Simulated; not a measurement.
**NbRh (P4/mmm): phonons along a line and the smearing**

Does NbRh (P4/mmm) have a Kohn anomaly or a soft branch that a wide smearing hides? The first relaxation steps of the session are not shown, so no cell shown is the starting entry, unless a step says so.

Calculated with an electronic-structure code; DFT PBEsol, scalar-relativistic, plane waves, PAW.

### 1. The cell after earlier relaxation steps

Symmetry: P4/mmm, No. 123, tetragonal system. The conventional cell has a = 2.827 Å, b = 2.827 Å, c = 3.834 Å, α = 90.00°, β = 90.00°, γ = 90.00°. Nearest to Nb lie 8 Rh at 2.77 Å and 4 Nb at 2.83 Å. Nearest to Rh lie 8 Nb at 2.77 Å and 4 Rh at 2.83 Å. Farther neighbours are not listed.

### 2. Relaxing tightly for phonons

Phonons are second derivatives about the minimum, so the remaining forces must be small: the thresholds are tightened. Earlier relaxation steps are not shown.

Input file input.yaml:

```yaml
crystal:
  lattice:
    - [2.8267411574, 0.0, 0.0]
    - [0.0, 2.8267411574, 0.0]
    - [0.0, 0.0, 3.8340373112]
  atoms:
    - { symbol: Nb, position: [0.0, 0.0, 0.0] }
    - { symbol: Rh, position: [0.5, 0.5, 0.5] }
kpoints:
  mp_grid: { grid: [10, 10, 8] }
hamiltonian:
  xc: pbesol
scf:
  occupations: { method: methfessel_paxton, width: 0.2 }
output:
  forces: true
  stress: true
  eigenvalues: true
relax:
  adjacent_minimum: "off"
  f_tol: 0.001
  max_steps: 60
  cell: { stress_tol: 0.01 }
```

Launch:

```
$ dft run input.yaml --threads 4 --pin off --max-ram 8192MiB --backend cpu --events-out ev --progress --plain --runs-dir out
```

Numbers of over 12 decimals in the logs are rounded to 6 here.

What it wrote:

```text
[the first part of the log is left out]
  E_xc         = -396.349035
  E_vxc        = -492.124843  (∫ρ·V_xc dr)
  E_paw        = -6541.461755  (= ΣΔE_a)
  E_vpaw       = -380.510589  (= ΣTr[D̂ρ^β])
  E_aug_tail   = 0.000832  (compensation charges beyond the density's cutoff)
  E_ewald      = -3801.962344
  E_core_change = 0.464909  (= ΣΔE_core)
  E_smearing   = -0.001621  (= −TS)
  E_closure    = 0.000000  (closes the sum)
  Σ components = -10835.057362   (vs F -10835.057362, Δ=0.00e0)
--- Forces (eV/Å), atoms counted from 1 ---
  atom   1  Nb    -0.00000000    -0.00000000     0.00000000
  atom   2  Rh     0.00000000     0.00000000     0.00000000
  max |Σ_I F_I| component: 2.45e-29 eV/Å
--- Stress (GPa, compression-positive) ---
       -0.005991       0.000000       0.000000
        0.000000      -0.005991       0.000000
        0.000000       0.000000      -0.004688
  P = ⅓ Tr σ = -0.0056 GPa (-0.056 kbar)
--- Band table (eV; the first three rows and the last of 105) ---
  k-point 0: bands = ["-57.7717", "-34.1248", "-25.7712", "-25.5425", "-25.5425", "-10.2277", "-9.6798", "-9.6798", "13.4815", "15.0719", "15.5814", "18.3763", "18.3763", "19.5976", "20.0037", "21.7688", "24.8358", "24.8358", "24.9483"]
  k-point 1: bands = ["-57.7716", "-34.1256", "-25.7692", "-25.5423", "-25.5423", "-10.2425", "-9.6809", "-9.6809", "13.7104", "15.2065", "15.6723", "18.4611", "18.4611", "19.4136", "20.0260", "21.5122", "24.3861", "24.4703", "24.4703"]
  k-point 2: bands = ["-57.7715", "-34.1274", "-25.7644", "-25.5418", "-25.5418", "-10.2781", "-9.6836", "-9.6836", "14.3521", "15.5654", "15.9285", "18.6919", "18.6919", "18.9431", "20.0814", "20.7585", "23.2135", "23.6731", "23.6731"]
  k-point 104: bands = ["-57.7314", "-33.8815", "-25.7556", "-25.7556", "-25.7229", "-10.5872", "-10.5872", "-10.0724", "16.4738", "17.0182", "17.4289", "17.4289", "18.6842", "18.6842", "19.2856", "21.2459", "23.3350", "26.7921", "29.3405"]
--- Relaxed structure (3 steps of the walk, 3 accepted, 1 SCFs on fresh bases) ---
  F+E_penalty+E_count = -10835.05736239 eV   max|allowed force component| = 1.302e-29 eV/Å   (the final SCF, on the basis selected at the relaxed cell)
  cell:  # Å, volume = 30.6349 Å³
    - [2.827580, 0, 0.0]
    - [0, 2.827580, 0.0]
    - [0.0, 0.0, 3.831654]
  atoms:
    - { symbol: Nb, position: [0.0, 0, 0.0] }
    - { symbol: Rh, position: [0.5, 0.5, 0.5] }
```

It took 3.8 s on 4 threads of Arm Neoverse V1, shared host; peak memory 0.37 GiB; 13 s of CPU time.

Little changed from the start: no atom moved by 0.005 Å and no cell edge by 0.1 %.

Numbers from this step:

```yaml
pressure: -0.005556 GPa
volume_per_atom: 15.32 Å³
metallic_on_mesh: yes
gap_on_the_k_mesh: 0 eV
```

The largest force is now zero by symmetry and the largest stress component 0.0060 GPa, small enough for phonons.

### 3. Phonons along a line: Fermi–Dirac smearing of 0.1 eV

Each wavevector is solved by itself, so no interpolation smooths a dip of the branch.

Input file input.yaml:

```yaml
crystal:
  lattice:
    - [2.827579913, 0.0, 0.0]
    - [0.0, 2.827579913, 0.0]
    - [0.0, 0.0, 3.8316544016]
  atoms:
    - { symbol: Nb, position: [0.0, 0.0, 0.0] }
    - { symbol: Rh, position: [0.5, 0.5, 0.5] }
kpoints:
  mp_grid: { grid: [20, 20, 12] }
hamiltonian:
  xc: pbesol
scf:
  occupations: { method: fermi_dirac, width: 0.1 }
output:
  eigenvalues: true
phonons:
  method: dfpt
  qpoints: [[0, 0, 0], [0.0, 0.25, 0.0], [0.0, 0.5, 0.0]]
```

What it wrote:

```text
[...]
Crystal: 2 atoms, lattice volume = 30.635 Å³
Basis set: ecut = 420 eV, 617 PW (Γ), exchange–correlation on 40×40×54 points (8 copies of the dense FFT grid, shifted against one another)
Bands: 19, of which v1, the nominal top of the filled ones, is band 15 counted from 1 (14 counted from 0)
Symmetry: 16 space group operations
k-points: 462 of 4800
[...]
SCF iter   1: F=—  HF=-10835.079103 eV  |F-HF|=—  |Δ(HF+E_count)|=         —  Δρ=5.67e-3  dr2=7.56e-3  ethr=1.77e-3  ⟨swp⟩=4.4  Hψ=35252  notcnv=0
[...]
SCF iter   8: F=-10835.078663 eV  HF=-10835.078663 eV  |F-HF|=3.64e-12  |Δ(HF+E_count)|=  1.46e-11  Δρ=1.58e-7  dr2=5.93e-12  ethr=1.00e-12  ⟨swp⟩=5.0  Hψ=38608  notcnv=0
SCF 1 converged in 8 iterations: F = -10835.078663 eV  dr2 = 5.93e-12
[...]
NSCF: frozen V_eff on 462 k-points
[...]
DFPT response loops at q = (0, 0, 0) (fractional): preconditioner auto → Kerker (q_TF=auto, 2.719 Å⁻¹) (partly filled bands, converged f_vac=0.000); β = 1.00, the filter's whole step (`scf.mixing.beta` (0.50) is not read by the response loops under this deck's `scf.mixing.preconditioner`; to damp them name `kerker` or `kerker_dos`, under which they read `scf.mixing.beta`, and type it under 1.00, their step now; both keys bind the ground state too); Broyden in place of MSR1
[...]
SCF converged after 8 iterations
Free energy (F): -10835.078663 eV
[...]
Internal energy: -10835.023917 eV  (E = F + TS)
E sigma→0 (E₀):  -10835.051290 eV
Entropy (-TS):   -0.054746 eV (-27.373 meV/atom)
Fermi energy:    20.624979 eV
[...]
--- Band table (eV; the first three rows and the last of 462) ---
  k-point 0: bands = [... 11 lower, 18.3710, 18.3710, 19.6019, 19.9927, 21.7668, 24.8355, 24.8355, 24.9478]
  k-point 1: bands = [... 11 lower, 18.4091, 18.4091, 19.5184, 20.0028, 21.6528, 24.6647, 24.6647, 24.6832]
  k-point 2: bands = [... 11 lower, 18.5191, 18.5191, 19.2853, 20.0308, 21.3119, 24.0186, 24.2269, 24.2269]
  k-point 461: bands = [... 11 lower, 17.4236, 18.6843, 18.6843, 19.2812, 21.2336, 23.3332, 26.8037, 29.3372]
--- Phonons (Γ-DFPT): 4 representative perturbations + reference (Σ response iterations 12) ---
  ASR residual: 9.587e-4 → 0.000e0 eV/Å²; symmetrization residual: 9.502e-6 eV/Å²
  ASR residual per site (eV/Å²): 5.35e-4 9.59e-4
  Γ frequencies (cm⁻¹): 0.00 0.00 0.00 155.61 155.61 220.59
  non-analytic LO–TO correction: not included (Born effective charges unavailable; polar crystals: no LO–TO splitting at Γ)
--- Phonons (arbitrary-q DFPT): 3 explicit q-points ---
  q = [0, 0, 0] (of the zone-centre solve; hermiticity 2.17e-6, symmetrization 2.33e-13): -0.00 0.00 0.00 155.61 155.61 220.59
  q = [0, 0.25, 0] (6 solved perturbations on 1540 of 4800 k-point pairs; hermiticity 3.82e-6, symmetrization 1.34e-14): 53.96 89.85 140.30 149.15 171.40 198.53
[...]
sum rule: each row above includes the acoustic sum rule's correction from the zone centre's row sums; it moved no ω² by more than (1.59 cm⁻¹)²
```

It took 3.8 min on 4 threads; peak memory 2.4 GiB.

Each wavevector solved by linear response. The frequency by |q| along the line:

```csv
|q| along the line (Å⁻¹),mode 1 (cm⁻¹),mode 2 (cm⁻¹),mode 3 (cm⁻¹),mode 4 (cm⁻¹),mode 5 (cm⁻¹),mode 6 (cm⁻¹)
0.000,0,0,0,156,156,221
0.555,54.0,89.8,140,149,171,199
1.111,95.5,132,152,158,199,259
```

### 4. Phonons along a line: Fermi–Dirac smearing of 0.25 eV

Each wavevector is solved by itself, so no interpolation smooths a dip of the branch.

input.yaml: that of step 3 with these lines changed.

```diff
@@ -13,3 +13,3 @@
 scf:
-  occupations: { method: fermi_dirac, width: 0.1 }
+  occupations: { method: fermi_dirac, width: 0.25 }
 output:
```

Wider smearing eases the sum over k-points of a metal but moves the result away from its zero-temperature value.

What it wrote:

```text
band count auto-derived: 21 (N_el = 30.0; filled up to band 15; 19 by the electrons, moments and atoms)
[...]
Crystal: 2 atoms, lattice volume = 30.635 Å³
Basis set: ecut = 420 eV, 617 PW (Γ), exchange–correlation on 40×40×54 points (8 copies of the dense FFT grid, shifted against one another)
Bands: 21, of which v1, the nominal top of the filled ones, is band 15 counted from 1 (14 counted from 0)
Symmetry: 16 space group operations
k-points: 462 of 4800
[...]
SCF iter   1: F=—  HF=-10835.225179 eV  |F-HF|=—  |Δ(HF+E_count)|=         —  Δρ=5.38e-3  dr2=4.50e-3  ethr=1.77e-3  ⟨swp⟩=4.6  Hψ=38025  notcnv=0
[...]
SCF iter   8: F=-10835.225210 eV  HF=-10835.225210 eV  |F-HF|=0.00e0  |Δ(HF+E_count)|=  9.09e-12  Δρ=1.08e-7  dr2=2.95e-12  ethr=1.00e-12  ⟨swp⟩=5.0  Hψ=36603  notcnv=0
SCF 1 converged in 8 iterations: F = -10835.225210 eV  dr2 = 2.95e-12
[...]
WARN: eigensolver did not converge in 39 slots of this pass, the one above among them; of largest residual over every band (k=11): 1 band(s) unlocked (lowest unlocked band 20, counted from 0; max residual 4.05e-4 eV among the unlocked bands, 4.05e-4 eV over every band); of lowest unlocked band (k=4): band 20
[...]
SCF converged after 8 iterations
Free energy (F): -10835.225210 eV
[...]
Internal energy: -10834.870763 eV  (E = F + TS)
E sigma→0 (E₀):  -10835.047987 eV
Entropy (-TS):   -0.354447 eV (-177.223 meV/atom)
Fermi energy:    20.662541 eV
[...]
--- Band table (eV; the first three rows and the last of 462) ---
  k-point 0: bands = [... 11 lower, 18.3713, 18.3713, 19.6081, 19.9856, 21.7745, 24.8479, 24.8479, 24.9498, ... 2 higher]
  k-point 1: bands = [... 11 lower, 18.4094, 18.4094, 19.5247, 19.9957, 21.6603, 24.6768, 24.6768, 24.6856, ... 2 higher]
  k-point 2: bands = [... 11 lower, 18.5192, 18.5192, 19.2918, 20.0235, 21.3185, 24.0221, 24.2386, 24.2386, ... 2 higher]
  k-point 461: bands = [... 11 lower, 17.4222, 18.6909, 18.6909, 19.2816, 21.2274, 23.3459, 26.8200, 29.3351, ... 2 higher]
[...]
ASR residual: 2.430e-3 → 0.000e0 eV/Å²; symmetrization residual: 9.777e-6 eV/Å²
  ASR residual per site (eV/Å²): 2.43e-3 1.29e-3
  Γ frequencies (cm⁻¹): 0.00 0.00 0.00 155.16 155.16 214.02
[...]
--- Phonons (arbitrary-q DFPT): 3 explicit q-points ---
[...]
```

It took 4.2 min on 4 threads; peak memory 2.6 GiB.

Each wavevector solved by linear response. The frequency by |q| along the line:

```csv
|q| along the line (Å⁻¹),mode 1 (cm⁻¹),mode 2 (cm⁻¹),mode 3 (cm⁻¹),mode 4 (cm⁻¹),mode 5 (cm⁻¹),mode 6 (cm⁻¹)
0.000,0,0,0,155,155,214
0.555,53.4,89.8,148,149,174,197
1.111,91.8,127,151,158,198,254
```

Against step 3 (now smearing width 0.25 eV), the free energy moves by -73.3 meV an atom.

### 5. Wavevectors along a line: Fermi–Dirac smearing of 0.04 eV

Each wavevector is solved by itself, so no interpolation smooths a dip of the branch.

input.yaml: that of step 4 with these lines changed.

```diff
@@ -13,3 +13,3 @@
 scf:
-  occupations: { method: fermi_dirac, width: 0.25 }
+  occupations: { method: fermi_dirac, width: 0.04 }
 output:
```

Narrower smearing comes nearer the zero-temperature value but asks more of the mesh.

What it wrote:

```text
[...]
Crystal: 2 atoms, lattice volume = 30.635 Å³
Basis set: ecut = 420 eV, 617 PW (Γ), exchange–correlation on 40×40×54 points (8 copies of the dense FFT grid, shifted against one another)
Bands: 19, of which v1, the nominal top of the filled ones, is band 15 counted from 1 (14 counted from 0)
Symmetry: 16 space group operations
k-points: 462 of 4800
[...]
SCF iter   1: F=—  HF=-10835.056442 eV  |F-HF|=—  |Δ(HF+E_count)|=         —  Δρ=5.80e-3  dr2=8.36e-3  ethr=1.77e-3  ⟨swp⟩=4.8  Hψ=36006  notcnv=0
[...]
SCF iter   8: F=-10835.055803 eV  HF=-10835.055803 eV  |F-HF|=3.64e-12  |Δ(HF+E_count)|=  2.18e-11  Δρ=1.43e-7  dr2=4.33e-12  ethr=1.00e-12  ⟨swp⟩=5.2  Hψ=35975  notcnv=0
SCF 1 converged in 8 iterations: F = -10835.055803 eV  dr2 = 4.33e-12
[...]
SCF converged after 8 iterations
Free energy (F): -10835.055803 eV
[...]
Internal energy: -10835.047166 eV  (E = F + TS)
E sigma→0 (E₀):  -10835.051485 eV
Entropy (-TS):   -0.008636 eV (-4.318 meV/atom)
Fermi energy:    20.621729 eV
[...]
--- Band table (eV; the first three rows and the last of 462) ---
  k-point 0: bands = [... 11 lower, 18.3716, 18.3716, 19.6015, 19.9942, 21.7652, 24.8323, 24.8323, 24.9475]
  k-point 1: bands = [... 11 lower, 18.4097, 18.4097, 19.5180, 20.0044, 21.6513, 24.6615, 24.6615, 24.6827]
  k-point 2: bands = [... 11 lower, 18.5198, 18.5198, 19.2848, 20.0324, 21.3107, 24.0175, 24.2238, 24.2238]
  k-point 461: bands = [... 11 lower, 17.4249, 18.6824, 18.6824, 19.2828, 21.2364, 23.3285, 26.8006, 29.3382]
[...]
ASR residual: 1.853e-4 → 0.000e0 eV/Å²; symmetrization residual: 9.716e-6 eV/Å²
  ASR residual per site (eV/Å²): 1.64e-4 1.85e-4
  Γ frequencies (cm⁻¹): 0.00 0.00 0.00 153.55 153.55 221.92
[...]
--- Phonons (arbitrary-q DFPT): 3 explicit q-points ---
[...]
```

Elapsed: 3.7 min, on 4 threads; peak memory 2.4 GiB; 14 min of CPU time.

Each wavevector solved by linear response. The frequency by |q| along the line:

```csv
|q| along the line (Å⁻¹),mode 1 (cm⁻¹),mode 2 (cm⁻¹),mode 3 (cm⁻¹),mode 4 (cm⁻¹),mode 5 (cm⁻¹),mode 6 (cm⁻¹)
0.000,0,0,0,154,154,222
0.555,53.2,89.3,139,148,171,198
1.111,92.8,133,152,157,201,261
```

Against step 3 (now smearing width 0.04 eV), the free energy moves by +11.4 meV an atom.

### 6. Wavevectors along a line: Methfessel–Paxton smearing of 0.2 eV

Each wavevector is solved by itself, so no interpolation smooths a dip of the branch.

input.yaml: that of step 5 with these lines changed.

```diff
@@ -13,3 +13,3 @@
 scf:
-  occupations: { method: fermi_dirac, width: 0.04 }
+  occupations: { method: methfessel_paxton, width: 0.2 }
 output:
```

What it wrote:

```text
[...]
Crystal: 2 atoms, lattice volume = 30.635 Å³
Basis set: ecut = 420 eV, 617 PW (Γ), exchange–correlation on 40×40×54 points (8 copies of the dense FFT grid, shifted against one another)
Bands: 19, of which v1, the nominal top of the filled ones, is band 15 counted from 1 (14 counted from 0)
Symmetry: 16 space group operations
k-points: 462 of 4800
[...]
SCF iter   1: F=—  HF=-10835.051999 eV  |F-HF|=—  |Δ(HF+E_count)|=         —  Δρ=5.84e-3  dr2=8.56e-3  ethr=1.77e-3  ⟨swp⟩=4.3  Hψ=34564  notcnv=0
[...]
SCF iter   8: F=-10835.051343 eV  HF=-10835.051343 eV  |F-HF|=5.46e-12  |Δ(HF+E_count)|=  2.18e-11  S|Δr|=    0.00e0  Δρ=1.64e-7  dr2=6.72e-12  ethr=1.00e-12  ⟨swp⟩=5.2  Hψ=38952  notcnv=0
SCF 1 converged in 8 iterations: F = -10835.051343 eV  dr2 = 6.72e-12
[...]
SCF converged after 8 iterations
Stability not checked: this state was not tested for a lower state beside it, because cold or Methfessel-Paxton smearing, or corrected tetrahedra, fill the levels in a way that the test cannot read (fill_not_monotonic; see scf.lower_state_search)
Free energy (F): -10835.051343 eV
[...]
Internal energy: -10835.051745 eV  (E = F + TS)
E sigma→0 (E₀):  -10835.051443 eV
Entropy (-TS):   0.000403 eV (0.201 meV/atom)
Fermi energy:    20.621832 eV
Step filling:    the computed levels leave a gap of 0.0014 eV = 0.0 smearing widths at the electron count; against every level under it full and every level over it empty, smearing changes F+E_penalty+E_count by +0.166 meV and its σ→0 estimate by +0.065 meV
[...]
--- Band table (eV; the first three rows and the last of 462) ---
  k-point 0: bands = [... 11 lower, 18.3716, 18.3716, 19.6011, 19.9946, 21.7651, 24.8324, 24.8324, 24.9474]
  k-point 1: bands = [... 11 lower, 18.4097, 18.4097, 19.5175, 20.0047, 21.6512, 24.6616, 24.6616, 24.6827]
  k-point 2: bands = [... 11 lower, 18.5198, 18.5198, 19.2843, 20.0328, 21.3105, 24.0176, 24.2239, 24.2239]
  k-point 461: bands = [... 11 lower, 17.4248, 18.6825, 18.6825, 19.2824, 21.2365, 23.3291, 26.8000, 29.3382]
[...]
ASR residual: 1.012e-4 → 0.000e0 eV/Å²; symmetrization residual: 9.887e-6 eV/Å²
  ASR residual per site (eV/Å²): 4.01e-5 1.01e-4
  Γ frequencies (cm⁻¹): 0.00 0.00 0.00 154.31 154.31 222.13
[...]
--- Phonons (arbitrary-q DFPT): 3 explicit q-points ---
[...]
```

It took 3.8 min on 4 threads; peak memory 2.4 GiB; 15 min of CPU time.

Each wavevector solved by linear response. The frequency by |q| along the line:

```csv
|q| along the line (Å⁻¹),mode 1 (cm⁻¹),mode 2 (cm⁻¹),mode 3 (cm⁻¹),mode 4 (cm⁻¹),mode 5 (cm⁻¹),mode 6 (cm⁻¹)
0.000,0,0,0,154,154,222
0.555,53.4,89.4,137,148,170,198
1.111,95.1,133,153,157,201,261
```

Against step 3 (now occupations Methfessel-Paxton and smearing width 0.2 eV), the free energy moves by +13.7 meV an atom.

### 7. The lowest branch at each setting

Lowest frequency against |q| along the line:

```csv
|q| along the line (Å⁻¹),"fermi dirac 0.1 eV, k 20x20x12 (cm⁻¹)","fermi dirac 0.25 eV, k 20x20x12 (cm⁻¹)","fermi dirac 0.04 eV, k 20x20x12 (cm⁻¹)","methfessel paxton 0.2 eV, k 20x20x12 (cm⁻¹)"
0.000,0,0,0,0
0.555,54.0,53.4,53.2,53.4
1.111,95.5,91.8,92.8,95.1
```

### 8. Results

```yaml
phonon_run_of_the_rows_without_a_label_of_their_own: PBEsol, k 20×20×12
lowest_branch_at_the_last_solved_point_fermi_dirac_0p1_ev: 95.5 cm⁻¹ at |q| = 1.11 Å⁻¹
lowest_branch_at_the_last_solved_point_fermi_dirac_0p25_ev: 91.8 cm⁻¹ at |q| = 1.11 Å⁻¹
lowest_branch_at_the_last_solved_point_fermi_dirac_0p04_ev: 92.8 cm⁻¹ at |q| = 1.11 Å⁻¹
lowest_branch_at_the_last_solved_point_methfessel_paxton_0p2_ev: 95.1 cm⁻¹ at |q| = 1.11 Å⁻¹
```

In words: No branch softens by more than 4 % of the top frequency as the smearing narrows, so no anomaly that hangs on the smearing shows at these points. The line holds 3 wavevectors, so a narrow dip between them would be missed. Between Fermi–Dirac 0.25 eV and Fermi–Dirac 0.04 eV the largest change, with modes counted by rank of frequency, is in mode 3 at |q| = 0.555 Å⁻¹, from 148 to 139 cm⁻¹. Where branches cross, a count by rank can hide a softening. At the narrowest width the k mesh may not resolve the Fermi surface, so part of the change can be mesh noise.

[Logs are printed without paths, hosts, clocks, repeated set-up lines and the standing remarks that a program may print on its own settings, such as how far it seeks lower states.]

[Hosts, paths, dates, database ids (printed as entryN), source tags and the programs' standing remarks are cut or masked in the printed files.]
